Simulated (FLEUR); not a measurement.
# Magnetic state of GdSF from several starts

Aim: find out whether GdSF carries moments, and which collinear order costs least.

Method: PBE with U = 6 eV on Gd f; all-electron FLAPW, Dirac cores, scalar-relativistic bands, in FLEUR MaX-R8.1.

### Step 1. Set-up

The structure is tetragonal, space group P4/nmm (No. 129). Conventional cell: a = 3.830 Å, b = 3.830 Å, c = 6.853 Å, α = 90.00°, β = 90.00°, γ = 90.00°. Nearest to Gd lie 4 F at 2.48 Å and 5 S at 2.84 to 2.85 Å. Nearest to S lie 5 Gd at 2.84 to 2.85 Å. Nearest to F lie 4 Gd at 2.48 Å. Farther neighbours and most contacts between anions are not listed.

Coordinates:

```xyz
6
Lattice="3.8297 0.0000 0.0000 0.0000 3.8297 0.0000 0.0000 0.0000 6.8529" Properties=species:S:1:pos:R:3 pbc="T T T"
Gd    1.9148    0.0000    1.5727
Gd    0.0000    1.9148    5.2802
S     1.9148    0.0000    4.4201
S     0.0000    1.9148    2.4328
F     0.0000    0.0000    0.0000
F     1.9148    1.9148    0.0000
```

### Step 2. Run 1 (ferro ++)

The parallel start comes first: it shows whether parallel moments hold. The U counters the self-interaction that shrinks the moments of a localised shell.

The file n_mmp_mat seeds the f occupations with whole cubic orbitals by Hund's first rule, so that the U acts from the first pass. inpgen writes inp.xml from crystal.txt; cutoffs, mixing, functional, smearing and local orbitals are then set in the file. The k list default-1 (kpts.xml, not shown) is a Γ-centred 6×6×6 mesh; where the ranks do not divide the number of points, some are split in two of half the weight.

inp.xml reads:

```
<?xml version="1.0" encoding="UTF-8" standalone="no"?>
<fleurInput fleurInputVersion="0.39">
   <comment>
      GdSF
   </comment>
   <calculationSetup>
      <cutoffs Kmax="3.64" Gmax="10.9" GmaxXC="10.9" numbands="0"/>
      <scfLoop itmax="130" minDistance="0.0001" maxIterBroyd="15" imix="Anderson" alpha="0.05" precondParam="0.0" spinf="2.0" sdNocoIR="T"/>
      <coreElectrons ctail="T" frcor="F" kcrel="0" coretail_lmax="0"/>
      <xcFunctional name="pbe" relativisticCorrections="F"/>
      <magnetism jspins="2"/>
      <soc l_soc="F" theta="0.0" phi="0.0" spav="F"/>
      <expertModes spex="0" secvar="F"/>
      <geometryOptimization l_f="F" forcealpha="1.0" forcemix="BFGS" epsdisp="0.00001" epsforce="0.00001"/>
      <ldaU l_linMix="F" mixParam="0.05" spinf="1.0"/>
   </calculationSetup>
   <cell>
      <bzIntegration valenceElectrons="62.0" mode="hist" fermiSmearingEnergy="0.00110248">
         <kPointListSelection listName="default-1"/>
         <xi:include xmlns:xi="http://www.w3.org/2001/XInclude" href="kpts.xml"> </xi:include>
      </bzIntegration>
      <xi:include xmlns:xi="http://www.w3.org/2001/XInclude" href="sym.xml"> </xi:include>
      <bulkLattice scale="1.0">
         <bravaisMatrix>
            <row-1>    7.2370841393806193     0.0000000000000000     0.0000000000000000</row-1>
            <row-2>    0.0000000000000000     7.2370841393806193     0.0000000000000000</row-2>
            <row-3>    0.0000000000000000     0.0000000000000000    12.9501041592713388</row-3>
         </bravaisMatrix>
      </bulkLattice>
   </cell>
   <atomSpecies>
      <species name="Gadolinium7.001" element="Gd" atomicNumber="64">
         <mtSphere radius="2.8" gridPoints="925" logIncrement="0.014"/>
         <atomicCutoffs lmax="10" lnonsphr="8"/>
         <electronConfig flipSpins="F">
            <coreConfig>(1s1/2) (2s1/2) (2p1/2) (2p3/2) (3s1/2) (3p1/2) (3p3/2) (4s1/2) (3d3/2) (3d5/2) (4p1/2) (4p3/2) (4d3/2) (4d5/2)</coreConfig>
            <valenceConfig>(5s1/2) (5p1/2) (5p3/2) (6s1/2) (4f5/2) (4f7/2) (5d3/2) (5d5/2)</valenceConfig>
            <stateOccupation state="(4f5/2)" spinUp="2.5005" spinDown="0.4995"/>
            <stateOccupation state="(4f7/2)" spinUp="4.0" spinDown="0.0"/>
            <stateOccupation state="(5d3/2)" spinUp="0.4" spinDown="0.0"/>
            <stateOccupation state="(5d5/2)" spinUp="0.6" spinDown="0.0"/>
         </electronConfig>
         <energyParameters s="6" p="6" d="5" f="4"/>
         <ldaU l="3" U="6.0" J="0.0" l_amf="F"/>
         <lo type="SCLO" l="0" n="5" eDeriv="0"/>
         <lo type="SCLO" l="1" n="5" eDeriv="0"/>
      </species>
      <species name="Sulfur (S)" element="S" atomicNumber="16">
         <mtSphere radius="2.44" gridPoints="807" logIncrement="0.015"/>
         <atomicCutoffs lmax="10" lnonsphr="8"/>
         <electronConfig flipSpins="F">
            <coreConfig>(1s1/2) (2s1/2) (2p1/2) (2p3/2)</coreConfig>
            <valenceConfig>(3s1/2) (3p1/2) (3p3/2)</valenceConfig>
            <stateOccupation state="(3p1/2)" spinUp="0.666667" spinDown="0.666667"/>
            <stateOccupation state="(3p3/2)" spinUp="1.333333" spinDown="1.333333"/>
         </electronConfig>
         <energyParameters s="3" p="3" d="3" f="4"/>
      </species>
      <species name="Fluorine (F)" element="F" atomicNumber="9">
         <mtSphere radius="1.65" gridPoints="547" logIncrement="0.02"/>
         <atomicCutoffs lmax="6" lnonsphr="4"/>
         <electronConfig flipSpins="F">
            <coreConfig>(1s1/2)</coreConfig>
            <valenceConfig>(2s1/2) (2p1/2) (2p3/2)</valenceConfig>
            <stateOccupation state="(2p1/2)" spinUp="0.833333" spinDown="0.833333"/>
            <stateOccupation state="(2p3/2)" spinUp="1.666667" spinDown="1.666667"/>
         </electronConfig>
         <energyParameters s="2" p="2" d="3" f="4"/>
      </species>
   </atomSpecies>
   <atomGroups>
      <atomGroup species="Gadolinium7.001">
         <relPos label="                   1">1.000/4.000 -1.000/4.000 .2295000000</relPos>
         <relPos label="                   2">-1.000/4.000 1.000/4.000 -.2295000000</relPos>
         <force calculate="T" relaxXYZ="TTT"/>
      </atomGroup>
      <atomGroup species="Sulfur (S)">
         <relPos label="                   3">1.000/4.000 -1.000/4.000 -.3550000000</relPos>
         <relPos label="                   4">-1.000/4.000 1.000/4.000 .3550000000</relPos>
         <force calculate="T" relaxXYZ="TTT"/>
      </atomGroup>
      <atomGroup species="Fluorine (F)">
         <relPos label="                   5">-1.000/4.000 -1.000/4.000 .0000000000</relPos>
         <relPos label="                   6">1.000/4.000 1.000/4.000 .0000000000</relPos>
         <force calculate="T" relaxXYZ="TTT"/>
      </atomGroup>
   </atomGroups>
   <output dos="F" band="F" slice="F">
      <bandDOS minEnergy="-.5*Htr" maxEnergy="0.5*Htr" sigma="0.015" storeEVData="T"/>
      <plotting iplot="0" polar="F">
         <plot TwoD="T" vec1="  1.0  0.0  0.0" vec2="  0.0  1.0  0.0" vec3="  0.0  0.0  1.0" zero="  0.0  0.0  0.0" file="plot"/>
      </plotting>
      <moessbauerParams electricFieldGradient="F" isomerShift="F" coreHyperfine="F" valenceHyperfine="F"/>
   </output>
</fleurInput>
```

crystal.txt reads:

```
GdSF
&input film=F cartesian=F /
3.82970000000  0.00000000000  0.00000000000
0.00000000000  3.82970000000  0.00000000000
0.00000000000  0.00000000000  6.85290000000
1.8897261246
1.0 1.0 1.0

6
64 0.50000000000  0.00000000000  0.22950000000 : 7.001
64 0.00000000000  0.50000000000  0.77050000000 : 7.001
16 0.50000000000  0.00000000000  0.64500000000
16 0.00000000000  0.50000000000  0.35500000000
9 0.00000000000  0.00000000000  0.00000000000
9 0.50000000000  0.50000000000  0.00000000000

&kpt div1=6 div2=6 div3=6 gamma=T /
```

Run with:

```sh
$ OMP_NUM_THREADS=1 inpgen -f crystal.txt > inpgen.log  # inp.xml is then edited as shown
$ OMP_NUM_THREADS=1 mpirun -n 2 fleur_MPI > fleur.log
```

The log of the run:

```text
Welcome to FLEUR        (www.flapw.de)
      MaX-Release 8.1          (www.max-centre.eu)

 ========== k-point set info ==========
 Selected k-point list: default-1
 k-point list type: mesh
 6 x 6 x 6
 Number of k points: 40

 ------------Calculation Setup---------------------------
 Number of MPI-tasks      :            2
 Number of PE/node        :            2
 Number of OMP-threads    :            1
 k-points in parallel     :            2
 pe's per k-point         :            1
 No of k-point loops      :           20
 Eigenvalue solver        :       lapack
 Number of basis functions:          604
 Approximate size of matrices (H+S) per k-point:         0.005 GB
 --------------------------------------------------------
 Iteration:     1   Distance:      22.39385227 me/bohr^3
 Iteration:     2   Distance:      21.47348983 me/bohr^3
 Iteration:     3   Distance:      11.07702412 me/bohr^3
 Iteration:     4   Distance:       6.50305635 me/bohr^3
 Iteration:     5   Distance:       1.97147191 me/bohr^3
 Iteration:     6   Distance:       0.44697577 me/bohr^3
 Iteration:     7   Distance:       0.32369454 me/bohr^3
 Iteration:     8   Distance:       0.12503358 me/bohr^3
 Iteration:     9   Distance:       0.07920822 me/bohr^3
 Iteration:    10   Distance:       0.05282822 me/bohr^3
 Iteration:    11   Distance:       0.02330766 me/bohr^3
 Iteration:    12   Distance:       0.02216961 me/bohr^3
 Iteration:    13   Distance:       0.00655981 me/bohr^3
 Iteration:    14   Distance:       0.00217366 me/bohr^3
 Iteration:    15   Distance:       0.00180677 me/bohr^3
 Iteration:    16   Distance:       0.00157456 me/bohr^3
 Iteration:    17   Distance:       0.00085907 me/bohr^3
 Iteration:    18   Distance:       0.00041108 me/bohr^3
 Iteration:    19   Distance:       0.00014079 me/bohr^3
 Iteration:    20   Distance:       0.00007975 me/bohr^3

 ********************************************************************
 Run finished successfully
 Stop message:
   all done
 ********************************************************************

--- out.xml (last complete iteration) ---
<iteration numberForCurrentRun="   20" overallNumber="   20">
         [... left out ...]
         <bandgap value="1.0648631625" units="eV"/>
         <sumValenceSingleParticleEnergies value="-10.2585263066" units="Htr"/>
         <FermiEnergy value="0.2797898933" units="Htr"/>
         <valenceDensity>
            <mtCharges spin="1">
               <mtCharge atomType="1" total="11.4814443" s="1.0686167" p="3.0105411" d="0.3818375" f="7.0058830"/>
               <mtCharge atomType="2" total="2.6376621" s="0.8350632" p="1.7755332" d="0.0218049" f="0.0037517"/>
               <mtCharge atomType="3" total="3.1865512" s="0.8935412" p="2.2898006" d="0.0027353" f="0.0003878"/>
            </mtCharges>
            <mtCharges spin="2">
               <mtCharge atomType="1" total="4.4536639" s="1.0605555" p="2.9895715" d="0.3188602" f="0.0699586"/>
               <mtCharge atomType="2" total="2.6879083" s="0.8387239" p="1.8253601" d="0.0194311" f="0.0032394"/>
               <mtCharge atomType="3" total="3.2004276" s="0.8943755" p="2.3032488" d="0.0024225" f="0.0003162"/>
            </mtCharges>
            <spinDependentCharge spin="1" total="38.0000000" interstitial="3.3886850" mtSpheres="34.6113150"/>
            <spinDependentCharge spin="2" total="24.0000000" interstitial="3.3160003" mtSpheres="20.6839997"/>
            <totalCharge value="62.0000000000"/>
         </valenceDensity>
         [... left out ...]
         <allElectronCharges>
            <spinDependentCharge spin="1" total="96.0000000" interstitial="3.3887079" mtSpheres="92.6112921"/>
            <spinDependentCharge spin="2" total="82.0000000" interstitial="3.3160256" mtSpheres="78.6839743"/>
            <totalCharge value="177.9999999706"/>
         </allElectronCharges>
         <magneticMomentsInMTSpheres units="muBohr">
            <globalMagMoment atomType="1" vec="0.00000   0.00000   7.02778"/>
            <localMagMoment atomType="1" vec="0.00000   0.00000   7.02778"/>
            <globalMagMoment atomType="2" vec="0.00000   0.00000  -0.05025"/>
            <localMagMoment atomType="2" vec="0.00000   0.00000  -0.05025"/>
            <globalMagMoment atomType="3" vec="0.00000   0.00000  -0.01388"/>
            <localMagMoment atomType="3" vec="0.00000   0.00000  -0.01388"/>
         </magneticMomentsInMTSpheres>
         <moessbauerParams unitsHFF="kG" unitsIS="e/bohr^3" unitsEFG="Htr/bohr^2">
         </moessbauerParams>
         <totalEnergy value="   -23559.7410153676" units="Htr">
            <sumOfEigenvalues value="   -14427.9243381973">
               <coreElectrons value="-14417.6658118908"/>
               <valenceElectrons value="-10.2585263066"/>
            </sumOfEigenvalues>
            <densityCoulombPotentialIntegral value="-39284.6299501028"/>
            <densityEffectivePotentialIntegral value="-40032.6127775219"/>
            <chargeDenXCDenIntegral value="-573.1179847983"/>
            <FockExchangeEnergyValence value="0.0000000000"/>
            <FockExchangeEnergyCore value="0.0000000000"/>
            <atomTypeDependentContributions atomType="1">
               <electronNucleiInteractionDifferentMTs value="27682.1658879798"/>
               <MadelungTerm value="-63.8521162568"/>
            </atomTypeDependentContributions>
            <atomTypeDependentContributions atomType="2">
               <electronNucleiInteractionDifferentMTs value="950.7974409660"/>
               <MadelungTerm value="-10.0404714719"/>
            </atomTypeDependentContributions>
            <atomTypeDependentContributions atomType="3">
               <electronNucleiInteractionDifferentMTs value="237.4691778123"/>
               <MadelungTerm value="-6.2176485637"/>
            </atomTypeDependentContributions>
            <dftUCorrection value="-1.5462482081"/>
            <tkbTimesEntropy value="0.0000000000"/>
            <freeEnergy value="-23559.7410153676"/>
            <extrapolationTo0K value="-23559.7410153676"/>
         </totalEnergy>
         <ldaUDensityMatrix>
            <densityMatrixFor spin="1" atomType="1" uIndex="1" l="3" U="6.00000000" J="0.00000000">
               (+0.99995,+0.00000) (+0.00000,+0.00000) (+0.00000,+0.00000) (+0.00000,+0.00000) (-0.00193,+0.00000) (+0.00000,+0.00000) (+0.00000,+0.00000)
               (+0.00000,+0.00000) (+1.00228,+0.00000) (+0.00000,+0.00000) (+0.00000,+0.00000) (+0.00000,+0.00000) (+0.00184,+0.00000) (+0.00000,+0.00000)
               (+0.00000,+0.00000) (+0.00000,+0.00000) (+0.99971,+0.00000) (+0.00000,+0.00000) (+0.00000,+0.00000) (+0.00000,+0.00000) (-0.00193,+0.00000)
               (+0.00000,+0.00000) (+0.00000,+0.00000) (+0.00000,+0.00000) (+1.00201,+0.00000) (+0.00000,+0.00000) (+0.00000,+0.00000) (+0.00000,+0.00000)
               (-0.00193,+0.00000) (+0.00000,+0.00000) (+0.00000,+0.00000) (+0.00000,+0.00000) (+0.99971,+0.00000) (+0.00000,+0.00000) (+0.00000,+0.00000)
               (+0.00000,+0.00000) (+0.00184,+0.00000) (+0.00000,+0.00000) (+0.00000,+0.00000) (+0.00000,+0.00000) (+1.00228,+0.00000) (+0.00000,+0.00000)
               (+0.00000,+0.00000) (+0.00000,+0.00000) (-0.00193,+0.00000) (+0.00000,+0.00000) (+0.00000,+0.00000) (+0.00000,+0.00000) (+0.99995,+0.00000)
            </densityMatrixFor>
            <densityMatrixFor spin="2" atomType="1" uIndex="1" l="3" U="6.00000000" J="0.00000000">
               (+0.00957,+0.00000) (+0.00000,+0.00000) (+0.00000,+0.00000) (+0.00000,+0.00000) (-0.00394,+0.00000) (+0.00000,+0.00000) (+0.00000,+0.00000)
               (+0.00000,+0.00000) (+0.01106,+0.00000) (+0.00000,+0.00000) (+0.00000,+0.00000) (+0.00000,+0.00000) (+0.00154,+0.00000) (+0.00000,+0.00000)
               (+0.00000,+0.00000) (+0.00000,+0.00000) (+0.00767,+0.00000) (+0.00000,+0.00000) (+0.00000,+0.00000) (+0.00000,+0.00000) (-0.00394,+0.00000)
               (+0.00000,+0.00000) (+0.00000,+0.00000) (+0.00000,+0.00000) (+0.01336,+0.00000) (+0.00000,+0.00000) (+0.00000,+0.00000) (+0.00000,+0.00000)
               (-0.00394,+0.00000) (+0.00000,+0.00000) (+0.00000,+0.00000) (+0.00000,+0.00000) (+0.00767,+0.00000) (+0.00000,+0.00000) (+0.00000,+0.00000)
               (+0.00000,+0.00000) (+0.00154,+0.00000) (+0.00000,+0.00000) (+0.00000,+0.00000) (+0.00000,+0.00000) (+0.01106,+0.00000) (+0.00000,+0.00000)
               (+0.00000,+0.00000) (+0.00000,+0.00000) (-0.00394,+0.00000) (+0.00000,+0.00000) (+0.00000,+0.00000) (+0.00000,+0.00000) (+0.00957,+0.00000)
            </densityMatrixFor>
         </ldaUDensityMatrix>
         <ldaUDensityMatrixConvergence>
            <distance spin="1" distance="0.000000"/>
            <distance spin="2" distance="0.000001"/>
         </ldaUDensityMatrixConvergence>
         <densityConvergence units="me/bohr^3">
            <chargeDensity spin="1" distance="0.0000604050"/>
            <chargeDensity spin="2" distance="0.0000420430"/>
            <overallChargeDensity distance="0.0000797535"/>
            <spinDensity distance="0.0000668741"/>
         </densityConvergence>
      </iteration>
```

Wall time 2.2 min (2 MPI ranks of Arm Neoverse V1, shared host); peak memory 0.22 GiB; 4.4 min of CPU time.

Spin moment in the muffin-tin sphere by atom:

```
atom  spin moment in the muffin-tin sphere (μB)
 Gd1                                       7.03
 Gd2                                       7.03
  S3                                      -0.05
  S4                                      -0.05
  F5                                      -0.01
  F6                                      -0.01
```

Numbers from this step:

| Item | Value |
| --- | --- |
| free energy | -641093.2126 eV |
| program's band gap on this mesh (in a metal only a level spacing) | 1.065 eV |
| magnetization | 14 μB |
| final state | ferromagnetic, with opposed induced moments |

After 20 cycles the largest moment stands at 7.03 μB.

(Continued in part 2 of 3.)

[Logs and program files are shortened in this print: banners, set-up blocks, solver, clock and traceback lines can be left out without a mark of their own.]

[Logs are printed without paths, hosts, clocks, repeated set-up lines and the standing remarks that a program may print on its own settings, such as how far it seeks lower states.]

[Hosts, paths, dates, database ids (printed as entryN), source tags and the programs' standing remarks are cut or masked in the printed files.]

[Where a cell is said to come from a database of computed structures, the database is the Materials Project.]
